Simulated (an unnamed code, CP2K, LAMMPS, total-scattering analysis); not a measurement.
**water and methanol: structure factors from several methods**

The same state point, 0.900 g/cm³ (set) and 310 K, is run in several ways, and each is turned into X-ray and neutron patterns. Composition: 32 H2O and 16 methanol; C 8.3, O 25.0, H 66.7 atom %. The totals are in Faber–Ziman form. Below 4 Å⁻¹ the partials are summed on each cell's reciprocal vectors and folded with a narrow Gaussian, which lowers sharp peaks; above it they are tapered transforms of g(r). In small cells such peak positions are good to about 0.1 Å⁻¹. X-rays take neutral-atom form factors, neutrons coherent lengths (C 6.6472, O 5.8037, H 6.6681 fm). Hydrogen is taken as deuterium. G(r) = 4πrρ₀[g(r) − 1] carries the resolution of a Lorch-windowed transform up to 20 Å⁻¹. The patterns are simulated, not measured. The cell is small: beyond half the box only the part of each shell inside it is counted, and low-Q values rest on few vectors.

## force field, 192 atoms

Classical molecular dynamics (LAMMPS): MMFF94-type bonds, angles, torsions and radii, charges as in the data file (Halgren, J. Comput. Chem. 17, 490 (1996)) in harmonic and 12-6 forms; SPC/E water (Berendsen, Grigera and Straatsma, J. Phys. Chem. 91, 6269 (1987)). Start: 32 H2O, 16 methanol placed at random, at 0.9 g/cm^3; overlaps pushed apart, then 5 ps at 460 K with MMFF94 bonds, angles, torsions, charges and radii (Halgren, J. Comput. Chem. 17, 490 (1996)) in harmonic and 12-6 forms; SPC/E water (Berendsen, Grigera and Straatsma, J. Phys. Chem. 91, 6269 (1987))..

It gives long averages and shows what to expect, but its forces were fitted elsewhere.

data.lmp:

```
water and methanol

192 atoms
6 atom types
144 bonds
4 bond types
144 angles
4 angle types
48 dihedrals
1 dihedral types

0 12.61920 xlo xhi
0 12.61920 ylo yhi
0 12.61920 zlo zhi

Masses

1 12.0110  # C
2 15.9990  # O
3 1.0080  # H
4 1.0080  # H
5 15.9990  # O
6 1.0080  # H

Bond Coeffs

1 363.2 1.418
2 343 1.093
3 560.9 0.972
4 1000 1

Angle Coeffs

1 56.21 108.58
2 37.13 108.84
3 57.07 106.5
4 100 109.47

Dihedral Coeffs

1 0.596 -0.276 0.346 0

Atoms # full

1 1 1 0.28000 4.2807 2.5672 8.4087 0 0 0
2 1 2 -0.68000 4.5684 3.7445 9.1405 0 0 0
3 1 3 0.00000 3.7616 1.8612 9.0611 0 0 0
4 1 3 0.00000 3.6398 2.8131 7.5584 0 0 0
5 1 3 0.00000 5.2131 2.1181 8.0580 0 0 0
6 1 4 0.40000 5.0284 4.3514 8.5361 0 0 0
[... further atoms, bonds and angles left out ...]
```

The input, in.lmp:

```
# water and methanol
units real
atom_style full
boundary p p p
bond_style harmonic
angle_style harmonic
dihedral_style opls
improper_style harmonic
special_bonds lj 0 0 0.5 coul 0 0 0.75
read_data data.lmp
neigh_modify delay 0 every 1 check yes one 4000
comm_modify cutoff 12.0
timestep 0.5
thermo_style custom step time temp pe press density
thermo_modify norm yes
# push overlapping molecules apart
pair_style soft 2.6
pair_coeff * * 0.0
variable a equal ramp(1,60)
fix ad all adapt 1 pair soft a * * v_a
velocity all create 460 13 mom yes dist gaussian
fix lim all nve/limit 0.03
fix lan all langevin 460 460 50 14 zero yes
thermo 1000
run 3000 post no
unfix ad
pair_style lj/cut/coul/long 9.0
pair_modify mix arithmetic tail yes
pair_coeff 1 1 0.0678 3.3680   # C
pair_coeff 2 2 0.0763 3.0430   # O
pair_coeff 3 3 0.0216 2.5400   # H
pair_coeff 4 4 0.0100 1.2000   # H
pair_coeff 5 5 0.1553 3.1660   # O
pair_coeff 6 6 0.0000 1.0000   # H
kspace_style pppm 1.0e-4
thermo 100
minimize 1e-5 1e-3 300 3000
reset_timestep 0
velocity all create 460 15 mom yes dist gaussian
thermo 1000
run 2000 post no
unfix lim
unfix lan
timestep 1
fix rigidw all shake 1e-5 50 0 b 4 a 4
thermo 1250
fix md all nvt temp 460 460 100
run 5000 post no
unfix md
thermo 2500
fix md all nvt temp 460 310 100
run 5000 post no
unfix md
thermo 7500
fix md all nvt temp 310 310 100
run 15000 post no
unfix md
print "== production at 310 K"
dump d all custom 400 T310.traj id type xu yu zu
dump_modify d sort id format float %.3f
thermo 1000
fix md all nvt temp 310 310 100
run 40000 post no
unfix md
undump d
write_dump all custom T310.dump id type xs ys zs modify sort id
```

```console
$ lmp -in in.lmp -log none -nocite
```

```text
[a thinned log: between the lines shown up to 5 are left out unmarked, longer gaps are marked]
LAMMPS (22 Jul 2025 - Update 4)
Reading data file ...
  orthogonal box = (0 0 0) to (12.6192 12.6192 12.6192)
  192 atoms
  orthogonal box = (0 0 0) to (12.6192 12.6192 12.6192)
  144 bonds
  144 angles
  48 dihedrals
   Step          Time           Temp          PotEng         Press         Density
         0   0              460            0.22539209     9569.6664      0.89999911
      1000   500            453.01413      1.1383665      31169.677      0.89999911
      2000   1000           446.0628       1.1701413      23864.301      0.89999911
      3000   1500           438.33187      1.1007126      29233.072      0.89999911
[... 12 lines left out ...]
  Energy initial, next-to-last, final =
[... 12 lines left out ...]
      5000   4000           420.40318     -1.7235694     -1497.2963      0.89999911
[... 12 lines left out ...]
     22500   21500          301.56949     -2.1709625     -1262.7162      0.89999911
     27000   26000          335.37818     -2.1692295      1116.9732      0.89999911
== production at 310 K (one thermo line in eight is kept)
   Step          Time           Temp          PotEng         Press         Density
     27000   26000          335.37818     -2.1692295      1117.0137      0.89999911
     35000   34000          309.85969     -2.2375324      1832.8685      0.89999911
     43000   42000          290.23089     -2.2720513      290.84826      0.89999911
     51000   50000          298.14693     -2.2015978      3118.3125      0.89999911
     59000   58000          278.94557     -2.1857452     -2482.1922      0.89999911
     67000   66000          359.53305     -2.2148777     -442.06531      0.89999911
```

It gives O–O at 2.75 Å with 3.6 O around O up to 3.40 Å, and, as the tallest of its first three X-ray maxima, one at 1.85 Å⁻¹, height 1.67.

## revPBE-D3(BJ), 96 atoms

Ab initio molecular dynamics with the unnamed code (revPBE-D3(BJ), plane waves, PAW default files, Langevin thermostat, no spin, fixed volume, H with the mass of D). The average runs over 0.90 ps of 96 atoms, so shells between rare elements are rough. Mean temperature 307 K, largest m.s.d. 2.45 Å², energy drift -8 meV an atom (last third less first, no steady trend), Langevin friction 10 ps⁻¹; the first quarter of the run is discarded. Start: last frame of a classical run of this cell at the same density and temperature. So short a stretch relaxes bonds and nearest shells but still remembers its start.

The step of 1 fs has to resolve the fastest vibration, that of H (given the mass of D, which leaves classical structure unchanged and allows a longer step). The volume is fixed, since the run is too short for a cell to find its own; the mean pressure then hints how far the functional is from its own density, with errors up to a few GPa from cell size, k-points and loose SCF steps (the program warns of the last). One k-point, Γ, is the usual economy for a cell of this size. Smeared occupations keep the forces smooth should levels come near the Fermi energy. A dispersion term is added because semilocal functionals bind large anions and molecules too weakly, which shows as excess pressure at a given density. A Langevin thermostat samples the right structure once equilibrated, but its friction lowers diffusion.

The input, input.yaml:

```yaml
crystal:
  lattice:
    - [10.0159, 0.0, 0.0]
    - [0.0, 10.0159, 0.0]
    - [0.0, 0.0, 10.0159]
  atoms:
    - { symbol: C, position: [0.7598, 0.5886, 0.1734] }
    - { symbol: O, position: [0.6638, 0.5016, 0.232] }
    - { symbol: H, position: [0.781, 0.6698, 0.2428] }
    - { symbol: H, position: [0.858, 0.5414, 0.1462] }
[... 90 atom lines left out ...]
    - { symbol: H, position: [0.1095, 0.8077, 0.9814] }
    - { symbol: H, position: [0.2614, 0.839, 0.032] }
kpoints:
  mp_grid: { grid: [1, 1, 1] }
scf:
  occupations: { method: fermi_dirac, width: 0.0267 }
hamiltonian:
  xc: revpbe
  pseudopotentials: { kind: paw }
  dispersion: d3bj
output:
  forces: true
  stress: true
md:
  timestep: 1.0
  n_steps: 1187
  ensemble: nvt_langevin
  temperature: 310.0
  initial_velocities: maxwell_boltzmann
  seed: 7
  masses: [{ species: H, mass: 2.014 }]
```

```console
$ dft run input.yaml --threads 4 --pin off --max-ram 10240MiB --backend cpu --events-out ev --progress --plain --runs-dir out
```

```text
Warning: md: disabling space-group detection — thermal motion breaks the input geometry's symmetry, so no spatial operation reduces the k-mesh or symmetrises the density; time reversal is kept, so that k and −k are [...]
Warning: output.stress: scf.convergence.dr2_threshold = 9.6e-8 eV (the default of an md: trajectory) is looser than the 9.6e-9 eV advised for a printed stress (1e-10 eV for each atom of the cell: 96). What an SCF [...]
Warning: RAYON_NUM_THREADS=4 ignored (pool sized by the plan → 4); use --threads N
Engine: dft, x86_64-unknown-linux-gnu
Pseudopotential: C, paw, valence charge 4, recommended cutoff 420 eV (normal), C.paw
Pseudopotential: O, paw, valence charge 6, recommended cutoff 420 eV (normal), O.paw
Pseudopotential: H, paw, valence charge 1, recommended cutoff 420 eV (normal), H.paw
Functional definition: revPBE
Crystal: 96 atoms, lattice volume = 1004.778 Å³
Basis set: ecut = 420 eV, 19597 PW (Γ), exchange–correlation on 144×144×144 points (8 copies of the dense FFT grid, shifted against one another)
Bands: 216, of which v1, the nominal top of the filled ones, is band 120 counted from 1 (119 counted from 0)
k-points: 1
[... other set-up lines, SCF lines and steps between those shown are left out ...]
md step     0: t =     0.00 fs  T =   306.8 K  F+E_penalty+E_count = -16699.71303457 eV  E_kin = 3.806707 eV  P_inst = 0.0805 GPa  (9 SCF iters)
md step   141: t =   141.00 fs  T =   326.3 K  F+E_penalty+E_count = -16700.26680382 eV  E_kin = 4.049513 eV  P_inst = 1.1652 GPa  (7 SCF iters, 3 dispersion substeps)
md step   329: t =   329.00 fs  T =   328.7 K  F+E_penalty+E_count = -16700.16937386 eV  E_kin = 4.078283 eV  P_inst = 0.6594 GPa  (7 SCF iters, 3 dispersion substeps)
md step   517: t =   517.00 fs  T =   313.3 K  F+E_penalty+E_count = -16700.07686255 eV  E_kin = 3.887932 eV  P_inst = 0.0896 GPa  (7 SCF iters, 3 dispersion substeps)
md step   705: t =   705.00 fs  T =   302.6 K  F+E_penalty+E_count = -16700.75256772 eV  E_kin = 3.755046 eV  P_inst = -0.5975 GPa  (7 SCF iters, 3 dispersion substeps)
md step   893: t =   893.00 fs  T =   291.3 K  F+E_penalty+E_count = -16700.70665571 eV  E_kin = 3.614699 eV  P_inst = 0.0347 GPa  (7 SCF iters, 3 dispersion substeps)
md step  1081: t =  1081.00 fs  T =   293.7 K  F+E_penalty+E_count = -16700.89809737 eV  E_kin = 3.644406 eV  P_inst = 0.2835 GPa  (7 SCF iters, 3 dispersion substeps)
md step  1175: t =  1175.00 fs  T =   364.2 K  F+E_penalty+E_count = -16700.82455599 eV  E_kin = 4.519297 eV  P_inst = -0.2141 GPa  (7 SCF iters, 3 dispersion substeps)
[... last step's energies and forces left out ...]
--- MD trajectory: 1187 steps, t = 0.0 → 1187.0 fs ---
  final state: T = 326.6 K   F+E_penalty+E_count = -16700.30473305 eV   E_kin = 4.052865 eV
```

It took 90 min on 4 threads of Intel(R) Xeon(R) Processor @ 2.70GHz, with other jobs on the host, peak memory 1.1 GiB.

It gives O–O at 2.81 Å with 3.2 O around O up to 3.36 Å, and, as the tallest of its first three X-ray maxima, one at 1.76 Å⁻¹, height 2.34; the mean temperature over the averaged part was 307 K. 

## revPBE-D3(BJ), CP2K DZVP, 96 atoms

Ab initio molecular dynamics with CP2K (revPBE-D3(BJ), Gaussian and plane waves, DZVP-MOLOPT-SR basis, GTH potentials, 400 Ry, CSVR thermostat, no spin, fixed volume, H with the mass of D). The average runs over 0.54 ps of 96 atoms, so shells between rare elements are rough. Mean temperature 312 K, largest m.s.d. 2.43 Å², energy drift -2 meV an atom (last third less first, no steady trend); the first quarter of the run is discarded. Start: last frame of a classical run of this cell at the same density and temperature. So short a stretch relaxes bonds and nearest shells but still remembers its start.

Against the run before, the program changes (unnamed code to CP2K: a second program with its own basis and potentials), the basis changes (plane waves, recommended cutoff to DZVP, 400 Ry: the basis sets cost and the error in pressure) and the thermostat changes (Langevin, 10 ps⁻¹ to CSVR: it bears on displacements, not on equilibrium structure). With several changes at once, a shift can't be laid on one of them.

The input, md.inp:

```
&GLOBAL
  PROJECT md
  RUN_TYPE MD
  PRINT_LEVEL LOW
  WALLTIME 3249
&END GLOBAL
&FORCE_EVAL
  METHOD QUICKSTEP
  &DFT
    BASIS_SET_FILE_NAME BASIS_MOLOPT
    POTENTIAL_FILE_NAME GTH_POTENTIALS
    &MGRID
      CUTOFF 400
      REL_CUTOFF 40
    &END MGRID
    &QS
      EPS_DEFAULT 1.0E-10
      EXTRAPOLATION ASPC
      EXTRAPOLATION_ORDER 3
    &END QS
    &SCF
      SCF_GUESS ATOMIC
      EPS_SCF 5.0E-6
      IGNORE_CONVERGENCE_FAILURE
      MAX_SCF 30
      &OT
        MINIMIZER DIIS
        PRECONDITIONER FULL_SINGLE_INVERSE
      &END OT
      &OUTER_SCF
        MAX_SCF 6
        EPS_SCF 5.0E-6
      &END OUTER_SCF
      &PRINT
        &RESTART OFF
        &END RESTART
      &END PRINT
    &END SCF
    &XC
      &XC_FUNCTIONAL
        &PBE
          PARAMETRIZATION REVPBE
        &END PBE
      &END XC_FUNCTIONAL
      &VDW_POTENTIAL
        POTENTIAL_TYPE PAIR_POTENTIAL
        &PAIR_POTENTIAL
          TYPE DFTD3(BJ)
          PARAMETER_FILE_NAME dftd3.dat
          REFERENCE_FUNCTIONAL revPBE
        &END PAIR_POTENTIAL
      &END VDW_POTENTIAL
    &END XC
  &END DFT
  &SUBSYS
    &CELL
      ABC 10.0159 10.0159 10.0159
    &END CELL
    &COORD
      C 7.6101 5.8954 1.7368
      O 6.6486 5.0240 2.3237
      H 7.8224 6.7086 2.4319
      H 8.5936 5.4226 1.4643
[... 90 atom lines left out ...]
      H 1.0967 8.0898 9.8296
      H 2.6182 8.4033 0.3205
    &END COORD
    &KIND C
      BASIS_SET DZVP-MOLOPT-SR-GTH
      POTENTIAL GTH-PBE-q4
    &END KIND
    &KIND O
      BASIS_SET DZVP-MOLOPT-SR-GTH
      POTENTIAL GTH-PBE-q6
    &END KIND
    &KIND H
      BASIS_SET DZVP-MOLOPT-SR-GTH
      POTENTIAL GTH-PBE-q1
      MASS 2.014
    &END KIND
  &END SUBSYS
  STRESS_TENSOR NONE
&END FORCE_EVAL
&MOTION
  &MD
    ENSEMBLE NVT
    STEPS 6000
    TIMESTEP 1
    TEMPERATURE 310
    &THERMOSTAT
      TYPE CSVR
      &CSVR
        TIMECON 30
      &END CSVR
    &END THERMOSTAT
  &END MD
  &PRINT
    &RESTART OFF
    &END RESTART
    &RESTART_HISTORY OFF
    &END RESTART_HISTORY
  &END PRINT
&END MOTION
```

```console
$ OMP_NUM_THREADS=1 mpirun -n 8 cp2k.psmp -i md.inp
```

```text
[a thinned log: between the lines shown up to 5 are left out unmarked, longer gaps are marked]
DBCSR| CPU Multiplication driver                                           BLAS (U)
 DBCSR| Multrec recursion limit                                              512 (U)
 DBCSR| Multiplication stack size                                           1000 (D)
 DBCSR| Maximum elements for images                                    UNLIMITED (U)
 DBCSR| Multiplicative factor virtual images                                   1 (U)
 DBCSR| Use multiplication densification                                       T (D)
 DBCSR| Multiplication size stacks                                             3 (U)
 DBCSR| Use memory pool for CPU allocation                                     F (U)
 DBCSR| Number of 3D layers                                               SINGLE (U)
 DBCSR| Use MPI memory allocation                                              F (U)
 DBCSR| Use RMA algorithm                                                      F (U)
 DBCSR| Use Communication thread                                               T (U)
 DBCSR| Communication thread load                                             87 (D)
 DBCSR| MPI: My process id                                                     0
[... 407 lines left out ...]
 MD| ---------------------------------------------------------------------------
 MD|                                          Instantaneous             Averages
 MD| Energy drift per atom [K]          -0.126910289301E+01  -0.563319318345E+00
 MD| Potential energy [hartree]         -0.469212884292E+03  -0.469212534215E+03
 MD| Kinetic energy [hartree]            0.127709029530E+00   0.142225433775E+00
 MD| Temperature [K]                             282.998413           315.166219
 MD| ***************************************************************************

 ----------------------------
```

It gives O–O at 2.81 Å with 3.3 O around O up to 3.40 Å, and, as the tallest of its first three X-ray maxima, one at 1.79 Å⁻¹, height 2.44; the mean temperature over the averaged part was 312 K. 

## Side by side

Neighbours are counted to one cutoff for all runs. D is left out where the default Langevin friction (10 ps⁻¹) damps it.

```csv
level,first clear X-ray maximum (Å⁻¹),its height (X-ray),first clear neutron maximum (Å⁻¹),its height (neutron),O–O (Å),O around O to 3.4 Å,C–C (Å),state,largest m.s.d. (Å²),pressure (GPa),D of O (10⁻⁹ m²/s),averaged (ps),s a step
"force field, 192 atoms",1.85,1.67,1.80,1.67,2.75,3.56,4.07,liquid,48.0,0.0,1.8,40.0,< 0.01
"revPBE-D3(BJ), 96 atoms",1.76,2.34,1.76,2.02,2.81,3.27,4.05,liquid,2.4,0.2,-,0.9,4.5
"revPBE-D3(BJ), CP2K DZVP, 96 atoms",1.79,2.44,1.80,2.00,2.81,3.29,4.09,liquid,2.4,-,-,0.5,4.5
```

X-ray S(Q):

```tsv
Q (Å⁻¹)	force field, 192 atoms	revPBE-D3(BJ), 96 atoms	revPBE-D3(BJ), CP2K DZVP, 96 atoms
1.2	-0.01	-0.15	-0.08
1.5	0.92	0.89	0.56
1.8	1.65	2.29	2.43
2.1	1.45	1.27	1.41
2.4	1.26	1.15	1.23
2.7	1.35	1.21	1.10
3.0	1.18	1.36	1.28
3.3	0.71	0.65	0.71
3.6	0.48	0.38	0.42
3.9	0.53	0.57	0.56
4.2	0.72	0.89	0.85
4.5	0.98	1.11	1.10
4.8	1.18	1.12	1.16
5.1	1.25	1.15	1.18
5.4	1.21	1.18	1.16
5.7	1.06	1.08	1.03
6.0	0.91	0.90	0.88
6.3	0.86	0.83	0.86
6.6	0.92	0.93	0.95
6.9	1.02	1.05	1.06
7.2	1.09	1.09	1.09
7.5	1.07	1.05	1.03
7.8	0.98	0.97	0.93
8.1	0.88	0.88	0.87
8.4	0.85	0.84	0.88
```

Seconds a step are on shared machines: revPBE-D3(BJ), 96 atoms: 4 threads of Intel(R) Xeon(R) Processor @ 2.70GHz, on a shared host.

**Reading.** In the last run, revPBE-D3(BJ), CP2K DZVP, 96 atoms: Distances within molecules give the sharpest pair functions, and with hydrogen they rule the neutron S(Q) at high Q: O–H 0.98 Å, C–H 1.10 Å, C–O 1.45 Å and H–H 1.55 Å (first peaks only). On the last frame 80 % of the H on O, N or F point at an acceptor of another molecule or at an anion within hydrogen-bond range (2.35 Å to O, N, F; 2.85 Å to Cl, Br, I). The O–O distance spans 2.75 to 2.81 Å, shortest with force field, 192 atoms. The shortest ab initio average is 0.5 ps, of 96 atoms, so first peaks may scatter by a few hundredths of an Å (a rough guess, not an estimate from the runs), while looser contacts, low-Q peak heights and D are far less certain. Runs this short still remember their start, which hides part of the difference between levels. No measurement is cited here, so these runs show how far they differ and can't say which is right.

[Logs are printed without paths, hosts, clocks, repeated set-up lines and the standing remarks that a program may print on its own settings, such as how far it seeks lower states.]

[The MMFF94 radii named for the starting cell were scaled by 0.96; in molecules described by MMFF94, hydrogen bound to N, O or S took a small fixed 12-6 site in their place.]
